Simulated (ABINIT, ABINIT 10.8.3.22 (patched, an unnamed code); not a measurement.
## CsCaH3 (Pm-3m): G0W0 on several meshes in ABINIT

How does the mesh move the gap of CsCaH3 (Pm-3m)?

Calculated with ABINIT 10.8.3.22 (patched build); LDA and many-body steps on it, plane waves.

**1. The structure**

The structure is cubic, space group Pm-3m (No. 221). Conventional cell: a = 4.621 Å, b = 4.621 Å, c = 4.621 Å, α = 90.00°, β = 90.00°, γ = 90.00°. Cs has 12 H at 3.27 Å nearest. Ca has 6 H at 2.31 Å nearest. H has 2 Ca at 2.31 Å and 8 H at 3.27 Å and 4 Cs at 3.27 Å nearest. Farther neighbours are not listed.

As a file:

```cif
data_structure
_symmetry_space_group_name_H-M 'Pm-3m'
_symmetry_Int_Tables_number 221
_cell_length_a 4.6212
_cell_length_b 4.6212
_cell_length_c 4.6212
_cell_angle_alpha 90.000
_cell_angle_beta 90.000
_cell_angle_gamma 90.000
_cell_volume 98.69
loop_
_atom_site_label
_atom_site_type_symbol
_atom_site_symmetry_multiplicity
_atom_site_Wyckoff_symbol
_atom_site_fract_x
_atom_site_fract_y
_atom_site_fract_z
_atom_site_occupancy
Cs1 Cs 1 a 0.00000 0.00000 0.00000 1
Ca1 Ca 1 b 0.50000 0.50000 0.50000 1
H1 H 3 c 0.50000 0.00000 0.50000 1
```

The cell and positions are those that the Materials Project relaxed with its own functionals (PBE, PBE+U or r2SCAN), kept fixed. Spin-orbit coupling is left out unless a step names it.

**2. Empty states on the mesh, 2×2×2 mesh, 187 bands**

This step: ABINIT 10.8.3.22 (patched build); DFT, LDA, plane waves, norm-conserving pseudopotentials.

The sums over transitions need many empty states on a uniform mesh; this step solves for them.

Contents of run.abi:

```
acell 3*1.0 Angstrom
rprim 
  4.621186000000 0.000000000000 0.000000000000
  0.000000000000 4.621186000000 0.000000000000
  0.000000000000 0.000000000000 4.621186000000
ntypat 3
znucl 55 20 1
natom 5
typat 1 2 3 3 3
xred 
  0.000000000000 0.000000000000 0.000000000000
  0.500000000000 0.500000000000 0.500000000000
  0.500000000000 0.000000000000 0.500000000000
  0.000000000000 0.500000000000 0.500000000000
  0.500000000000 0.500000000000 0.000000000000
pp_dirpath "pseudos"
pseudos "Cs.upf, Ca.upf, H.upf"
ecut 31
ngkpt 2 2 2
nshiftk 1
shiftk 0 0 0
kptopt 1
chksymbreak 0
iscf -2
irdden 1
istwfk *1
nband 187
nbdbuf 16
tolwfr 1e-09
nstep 60
prtvol 0
indata_prefix "in"
outdata_prefix "out"
tmpdata_prefix "tmp"
```

Launch:

```
abinit run.abi > log
```

Numbers of over 12 decimals in the logs are rounded to 6 here.

Output:

```text
.Version 10.8.3.22 of ABINIT. v10.8.2 released Aug 2026.

 Symmetries : space group Pm -3 m (#221); Bravais cP (primitive cubic)
[... echo of the input left out ...]
== DATASET  1 ==================================================================
-   mpi_nproc: 1, omp_nthreads: -1 (-1 if OMP is not activated)

--- !DatasetInfo
iteration_state: {dtset: 1, }
dimensions: {natom: 5, nkpt: 4, mband: 187, nsppol: 1, nspinor: 1, nspden: 1, mpw: 5520, }
cutoff_energies: {ecut:  31.0, pawecutdg:  -1.0, }
[...]
2.61526    2.63689    2.63689    2.63689    2.67934    2.67934    2.67934    2.70946
   2.70946    2.70946    2.71934    2.72122    2.72122    2.76267    2.76267    2.76267
   2.79721    2.79722    2.81691
 prteigrs : prtvol=0 or 1, do not print more k-points.

== END DATASET(S) ==============================================================
================================================================================

 -outvars: echo values of variables after computation  --------
            nband         187
             nkpt           4
          spgroup         221
 [... the other variables as echoed above ...]

 Calculation completed.
```

Elapsed: 2.3 min, on 1 MPI rank of Arm Neoverse V1, shared host; peak memory 0.15 GiB.

This step gave:

```
gap                                                           : 2.810 eV
k of the valence top                                          : 0.5, 0.5, 0
k of the conduction bottom                                    : 0.5, 0.5, 0
least direct gap                                              : 2.810 eV
k points computed                                             : 4
lowest point of the top converged band, above the valence top : 70.3599 eV
```

On this mesh the gap is 2.810 eV.

The density comes from a self-consistent run that is not shown.

**3. Screening, 2×2×2 mesh, 76 bands, screening to 114.3 eV**

The RPA dielectric matrix is built and inverted for each q.

This step: RPA screening on LDA, plane waves, norm-conserving pseudopotentials.

run.abi: that of step 2 with these lines changed.

```diff
@@ -23,10 +23,11 @@
 chksymbreak 0
-iscf -2
-irdden 1
 istwfk *1
-nband 187
-nbdbuf 16
-tolwfr 1e-09
-nstep 60
-prtvol 0
+occopt 1
+irdwfk 1
+optdriver 3
+nband 76
+ecuteps 4.2
+inclvkb 2
+awtr 1
+symchi 1
 indata_prefix "in"
```

Launch:

```
abinit run.abi > log
```

Output:

```text
.Version 10.8.3.22 of ABINIT. v10.8.2 released Aug 2026.

 Symmetries : space group Pm -3 m (#221); Bravais cP (primitive cubic)
[... echo of the input left out ...]
== DATASET  1 ==================================================================
-   mpi_nproc: 1, omp_nthreads: -1 (-1 if OMP is not activated)

--- !DatasetInfo
iteration_state: {dtset: 1, }
dimensions: {natom: 5, nkpt: 4, mband: 76, nsppol: 1, nspinor: 1, nspden: 1, mpw: 5520, }
cutoff_energies: {ecut:  31.0, pawecutdg:  -1.0, }
electrons: {nelect:   2.20000000E+01, charge:   0.00000000E+00, occopt:   1.00000000E+00, tsmear:   1.00000000E-02, }

 SCREENING: Calculation of the susceptibility and dielectric matrices

 Based on a program developped by R.W. Godby, V. Olevano, G. Onida, and L. Reining.
 Incorporated in ABINIT by V. Olevano, G.-M. Rignanese, and M. Torrent.
.Using double precision arithmetic ; gwpc =  8

[... cell and pseudopotentials left out ...]
--------------------------------------------------------------------------------

 ==== K-mesh for the wavefunctions ====
 Number of points in the irreducible wedge :     4
[... list of points left out ...]
 Together with 48 symmetry operations and time-reversal symmetry
 yields     8 points in the full Brillouin Zone.

 ==== Q-mesh for the screening function ====
 Number of points in the irreducible wedge :     4
[... list of points left out ...]
 Together with 48 symmetry operations and time-reversal symmetry
 yields     8 points in the full Brillouin Zone.

 setmesh: FFT mesh size selected  =    30x   30x   30
          total number of points  =        27000

 vcoul_init : cutoff-mode = AUXILIARY_FUNCTION
 q-points for optical limit:   1
     1)      0.000010    0.000020    0.000030

- screening: taking advantage of time-reversal symmetry
- Maximum band index for partially occupied states nbvw = 11
- Remaining bands to be divided among processors   nbcw = 65
- Number of bands treated by each node ~65

 Number of electrons calculated from density =   22.0000; Expected =   22.0000
 average of density, n =  0.033034
 r_s =    1.9334
 omega_plasma =   17.5323 [eV]

 calculating chi0 at frequencies [eV] :
  1    0.000000E+00    0.000000E+00
  2    0.000000E+00    1.753228E+01

--------------------------------------------------------------------------------
  q-point number  1        q = ( 0.000000, 0.000000, 0.000000) [r.l.u.]
--------------------------------------------------------------------------------
[... chi0 elements left out ...]
 For q-point:  0.000010 0.000020 0.000030
  dielectric constant =   4.3346
  dielectric constant without local fields =   4.8923

  Average fulfillment of the sum rule on Im[epsilon] for q-point    1 :     65.34  [%]
[... wings left out ...]
  q-point number  2        q = ( 0.500000, 0.000000, 0.000000) [r.l.u.]
--------------------------------------------------------------------------------
[... chi0 elements left out ...]
  Average fulfillment of the sum rule on Im[epsilon] for q-point    2 :     74.71  [%]

 [... 2 further q-points ...]
```

The job ended after 17 s (1 MPI rank; peak memory 0.27 GiB).

This step gave:

```yaml
eps_infinity_with_local_fields_on_this_mesh_along_the_program_s_q_direction: 4.335
the_same_without_local_fields: 4.892
plasma_frequency: 17.53 eV
plane_waves_in_the_screening_matrix: 257
```

Local fields lower ε∞ by 11 %. On a Γ-centred mesh this coarse the value itself is usually too large, while a short band sum pulls it down.

**4. 2×2×2**

The self-energy is evaluated for the states that the input lists, and the levels follow from it, in one-shot runs by the linearised quasiparticle equation.

This step: G0W0 on LDA, plane waves, norm-conserving pseudopotentials.

run.abi: that of step 3 with these lines changed.

```diff
@@ -26,8 +26,17 @@
 irdwfk 1
-optdriver 3
+optdriver 4
 nband 76
+gwcalctyp 0
+ecutsigx 31
+symsigma 1
+nkptgw 2
+kptgw 
+  0.5000000000 0.5000000000 0.0000000000
+  0.0000000000 0.0000000000 0.0000000000
+bdgw 
+  10 14
+  10 14
 ecuteps 4.2
-inclvkb 2
-awtr 1
-symchi 1
+irdscr 1
+ppmodel 1
 indata_prefix "in"
```

Launch:

```
abinit run.abi > log
```

Output:

```text
.Version 10.8.3.22 of ABINIT. v10.8.2 released Aug 2026.

 Symmetries : space group Pm -3 m (#221); Bravais cP (primitive cubic)
[... echo of the input left out ...]
== DATASET  1 ==================================================================
-   mpi_nproc: 1, omp_nthreads: -1 (-1 if OMP is not activated)

--- !DatasetInfo
iteration_state: {dtset: 1, }
dimensions: {natom: 5, nkpt: 4, mband: 76, nsppol: 1, nspinor: 1, nspden: 1, mpw: 5520, }
cutoff_energies: {ecut:  31.0, pawecutdg:  -1.0, }
electrons: {nelect:   2.20000000E+01, charge:   0.00000000E+00, occopt:   1.00000000E+00, tsmear:   1.00000000E-02, }

 SIGMA: Calculation of the GW corrections

 Based on a program developped by R.W. Godby, V. Olevano, G. Onida, and L. Reining.
 Incorporated in ABINIT by V. Olevano, G.-M. Rignanese, and M. Torrent.
.Using double precision arithmetic ; gwpc =  8

[... cell and pseudopotentials left out ...]
--------------------------------------------------------------------------------

 ==== K-mesh for the wavefunctions ====
 Number of points in the irreducible wedge :     4
[... list of points left out ...]
 Together with 48 symmetry operations and time-reversal symmetry
 yields     8 points in the full Brillouin Zone.

 ==== Q-mesh for screening function ====
 Number of points in the irreducible wedge :     4
[... list of points left out ...]
 Together with 48 symmetry operations and time-reversal symmetry
 yields     8 points in the full Brillouin Zone.

 vcoul_init : cutoff-mode = AUXILIARY_FUNCTION
 q-points for optical limit:   1
     1)      0.000010    0.000020    0.000030
 setmesh: FFT mesh size selected  =    45x   45x   45
          total number of points  =        91125

 Number of electrons calculated from density =   22.0000; Expected =   22.0000
 average of density, n =  0.033034
 r_s =    1.9334
 omega_plasma =   17.5323 [eV]

 === KS Band Gaps ===
  >>>> For spin  1
   Minimum direct gap =   2.8099 [eV], located at k-point      :   0.5000  0.5000  0.0000
   Fundamental gap    =   2.8099 [eV], Top of valence bands at :   0.5000  0.5000  0.0000
                                       Bottom of conduction at :   0.5000  0.5000  0.0000
 SIGMA fundamental parameters:
 PLASMON POLE MODEL  1
 number of plane-waves for SigmaX                 5449
 number of plane-waves for SigmaC and W            257
 number of plane-waves for wavefunctions          5449
 number of bands                                    76
 number of independent spin polarizations            1
 number of spinorial components                      1
 number of k-points in IBZ                           4
 number of q-points in IBZ                           4
 number of symmetry operations                      48
 number of k-points in BZ                            8
 number of q-points in BZ                            8
 number of frequencies for dSigma/dE                 9
 frequency step for dSigma/dE [eV]                0.25
 number of omega for Sigma on real axis              0
 max omega for Sigma on real axis  [eV]           0.00
 zcut for avoiding poles [eV]                     0.10

 EPSILON^-1 parameters (SCR file):
 dimension of the eps^-1 matrix on file            257
 dimension of the eps^-1 matrix used               257
 number of plane-waves for wavefunctions          5449
 number of bands                                    76
 number of q-points in IBZ                           4
 number of frequencies                               2
 number of real frequencies                          1
 number of imag frequencies                          1

 matrix elements of self-energy operator (all in [eV])

 Perturbative Calculation

--- !SelfEnergy_ee
iteration_state: {dtset: 1, }
kpoint     : [   0.500,    0.500,    0.000, ]
spin       : 1
KS_gap     :    2.810
QP_gap     :    5.088
Delta_QP_KS:    2.278
data: !SigmaeeData |
     Band     E0 <VxcDFT>   SigX SigC(E0)      Z dSigC/dE  Sig(E)    E-E0       E
       10   1.393 -10.765 -14.152   2.174   0.781  -0.281 -11.712  -0.947   0.447
       11   1.393 -10.765 -14.152   2.174   0.781  -0.281 -11.712  -0.947   0.447
       12   4.203  -8.802  -3.896  -3.282   0.820  -0.219  -7.470   1.332   5.535
       13   5.627 -10.663  -4.769  -3.633   0.809  -0.236  -8.833   1.830   7.456
       14   5.627 -10.663  -4.769  -3.633   0.809  -0.236  -8.833   1.830   7.456

--- !SelfEnergy_ee
iteration_state: {dtset: 1, }
kpoint     : [   0.000,    0.000,    0.000, ]
spin       : 1
KS_gap     :    6.031
QP_gap     :    9.145
Delta_QP_KS:    3.114
data: !SigmaeeData |
     Band     E0 <VxcDFT>   SigX SigC(E0)      Z dSigC/dE  Sig(E)    E-E0       E
       10   0.726 -10.488 -13.531   2.082   0.777  -0.288 -11.234  -0.746  -0.020
       11   0.726 -10.488 -13.531   2.082   0.777  -0.288 -11.234  -0.746  -0.020
       12   6.757 -12.781  -5.761  -4.046   0.796  -0.256 -10.413   2.368   9.125
       13   6.757 -12.781  -5.761  -4.046   0.796  -0.256 -10.413   2.368   9.125
       14   6.757 -12.781  -5.761  -4.046   0.796  -0.256 -10.413   2.368   9.125

== END DATASET(S) ==============================================================
================================================================================

 -outvars: echo values of variables after computation  --------
           etotal      0.0000000000E+00
            nband          76
             nkpt           4
          spgroup         221
 [... the other variables as echoed above ...]

 Calculation completed.
```

Run time: 16 s. Hardware: 1 MPI rank; peak memory 0.26 GiB.

Numbers from this step:

| Quantity | Value |
| --- | --- |
| G0W0 gap on the points computed | 5.088 eV |
| starting gap on the mesh | 2.810 eV |
| k of the valence top | 0.5, 0.5, 0 |
| k of the conduction bottom | 0.5, 0.5, 0 |
| Z at the valence top | 0.781 |
| Z at the conduction bottom | 0.82 |
| least direct G0W0 gap on the computed points | 5.088 eV |

The gap on the mesh goes from 2.81 eV to 5.09 eV, a correction of +2.28 eV.

**5. Empty states on the mesh, 4×4×4 mesh, 82 bands**

This step: DFT, LDA, plane waves, norm-conserving pseudopotentials.

run.abi: that of step 4 with these lines changed.

```diff
@@ -18,3 +18,3 @@
 ecut 31
-ngkpt 2 2 2
+ngkpt 4 4 4
 nshiftk 1
@@ -23,20 +23,10 @@
 chksymbreak 0
+iscf -2
+irdden 1
 istwfk *1
-occopt 1
-irdwfk 1
-optdriver 4
-nband 76
-gwcalctyp 0
-ecutsigx 31
-symsigma 1
-nkptgw 2
-kptgw 
-  0.5000000000 0.5000000000 0.0000000000
-  0.0000000000 0.0000000000 0.0000000000
-bdgw 
-  10 14
-  10 14
-ecuteps 4.2
-irdscr 1
-ppmodel 1
+nband 82
+nbdbuf 6
+tolwfr 1e-09
+nstep 60
+prtvol 0
 indata_prefix "in"
```

Launch:

```
abinit run.abi > log
```

Output:

```text
.Version 10.8.3.22 of ABINIT. v10.8.2 released Aug 2026.

 Symmetries : space group Pm -3 m (#221); Bravais cP (primitive cubic)
[... echo of the input left out ...]
== DATASET  1 ==================================================================
-   mpi_nproc: 1, omp_nthreads: -1 (-1 if OMP is not activated)

--- !DatasetInfo
iteration_state: {dtset: 1, }
dimensions: {natom: 5, nkpt: 10, mband: 82, nsppol: 1, nspinor: 1, nspden: 1, mpw: 5520, }
cutoff_energies: {ecut:  31.0, pawecutdg:  -1.0, }
[...]
1.19941    1.19941    1.20418    1.20418    1.22215    1.22684    1.22684    1.22684
   1.26627    1.37085    1.42396    1.42396    1.42396    1.42733    1.42733    1.42734
   1.43358    1.43676
 prteigrs : prtvol=0 or 1, do not print more k-points.

== END DATASET(S) ==============================================================
================================================================================

 -outvars: echo values of variables after computation  --------
            nband          82
             nkpt          10
          spgroup         221
 [... the other variables as echoed above ...]

 Calculation completed.
```

Elapsed: 2.1 min, on 1 MPI rank; peak memory 0.14 GiB.

This step gave:

```yaml
gap: 2.810 eV
k_of_the_valence_top: 0.5, 0.5, 0
k_of_the_conduction_bottom: 0.5, 0.5, 0
least_direct_gap: 2.810 eV
k_points_computed: 10
lowest_point_of_the_top_converged_band_above_the_valence_top: 35.36 eV
```

On this mesh the gap is 2.810 eV.

**6. Screening, 4×4×4 mesh, 76 bands, screening to 114.3 eV**

This step: RPA screening on LDA, plane waves, norm-conserving pseudopotentials.

run.abi: that of step 5 with these lines changed.

```diff
@@ -23,10 +23,11 @@
 chksymbreak 0
-iscf -2
-irdden 1
 istwfk *1
-nband 82
-nbdbuf 6
-tolwfr 1e-09
-nstep 60
-prtvol 0
+occopt 1
+irdwfk 1
+optdriver 3
+nband 76
+ecuteps 4.2
+inclvkb 2
+awtr 1
+symchi 1
 indata_prefix "in"
```

Launch:

```
abinit run.abi > log
```

Output:

```text
.Version 10.8.3.22 of ABINIT. v10.8.2 released Aug 2026.

 Symmetries : space group Pm -3 m (#221); Bravais cP (primitive cubic)
[... echo of the input left out ...]
== DATASET  1 ==================================================================
-   mpi_nproc: 1, omp_nthreads: -1 (-1 if OMP is not activated)

--- !DatasetInfo
iteration_state: {dtset: 1, }
dimensions: {natom: 5, nkpt: 10, mband: 76, nsppol: 1, nspinor: 1, nspden: 1, mpw: 5520, }
cutoff_energies: {ecut:  31.0, pawecutdg:  -1.0, }
electrons: {nelect:   2.20000000E+01, charge:   0.00000000E+00, occopt:   1.00000000E+00, tsmear:   1.00000000E-02, }

 SCREENING: Calculation of the susceptibility and dielectric matrices

 Based on a program developped by R.W. Godby, V. Olevano, G. Onida, and L. Reining.
 Incorporated in ABINIT by V. Olevano, G.-M. Rignanese, and M. Torrent.
.Using double precision arithmetic ; gwpc =  8

[... cell and pseudopotentials left out ...]
--------------------------------------------------------------------------------

 ==== K-mesh for the wavefunctions ====
 Number of points in the irreducible wedge :    10
[... list of points left out ...]
 Together with 48 symmetry operations and time-reversal symmetry
 yields    64 points in the full Brillouin Zone.

 ==== Q-mesh for the screening function ====
 Number of points in the irreducible wedge :    10
[... list of points left out ...]
 Together with 48 symmetry operations and time-reversal symmetry
 yields    64 points in the full Brillouin Zone.

 setmesh: FFT mesh size selected  =    30x   30x   30
          total number of points  =        27000

 vcoul_init : cutoff-mode = AUXILIARY_FUNCTION
 q-points for optical limit:   1
     1)      0.000010    0.000020    0.000030

- screening: taking advantage of time-reversal symmetry
- Maximum band index for partially occupied states nbvw = 11
- Remaining bands to be divided among processors   nbcw = 65
- Number of bands treated by each node ~65

 Number of electrons calculated from density =   22.0000; Expected =   22.0000
 average of density, n =  0.033034
 r_s =    1.9334
 omega_plasma =   17.5323 [eV]

 calculating chi0 at frequencies [eV] :
  1    0.000000E+00    0.000000E+00
  2    0.000000E+00    1.753228E+01

--------------------------------------------------------------------------------
  q-point number  1        q = ( 0.000000, 0.000000, 0.000000) [r.l.u.]
--------------------------------------------------------------------------------
[... chi0 elements left out ...]
 For q-point:  0.000010 0.000020 0.000030
  dielectric constant =   3.4078
  dielectric constant without local fields =   3.8759

  Average fulfillment of the sum rule on Im[epsilon] for q-point    1 :     65.38  [%]
[... wings left out ...]
  q-point number  2        q = ( 0.250000, 0.000000, 0.000000) [r.l.u.]
--------------------------------------------------------------------------------
[... chi0 elements left out ...]
  Average fulfillment of the sum rule on Im[epsilon] for q-point    2 :     80.95  [%]

 [... 8 further q-points ...]
```

It took 1.9 min on 1 MPI rank; peak memory 0.5 GiB.

Numbers from this step:

| Property | Result |
| --- | --- |
| ε∞ with local fields, on this mesh, along the program's q direction | 3.408 |
| the same without local fields | 3.876 |
| plasma frequency | 17.53 eV |
| plane waves in the screening matrix | 257 |

[end of part 1 of 2]

[Paths, hosts, dates, memory and timing lines, banners, echoed tables and standing remarks are left out of the program output.]

[Logs are printed without paths, hosts, clocks, repeated set-up lines and the standing remarks that a program may print on its own settings, such as how far it seeks lower states.]

[Runs of the session that timed out or met a known fault of the program may be left out.]

[Hosts, paths, dates, database ids (printed as entryN), source tags and the programs' standing remarks are cut or masked in the printed files.]

[G0W0 gaps are taken among the corrected bands and points alone; a level outside them can change the order at an edge.]

[Where the unnamed code stands beside ABINIT at settings called matched, ABINIT's density can come from a denser mesh and the files from another edition; pairs whose starting gaps differed by over 0.03 eV were left out, so agreement reads better than it is.]
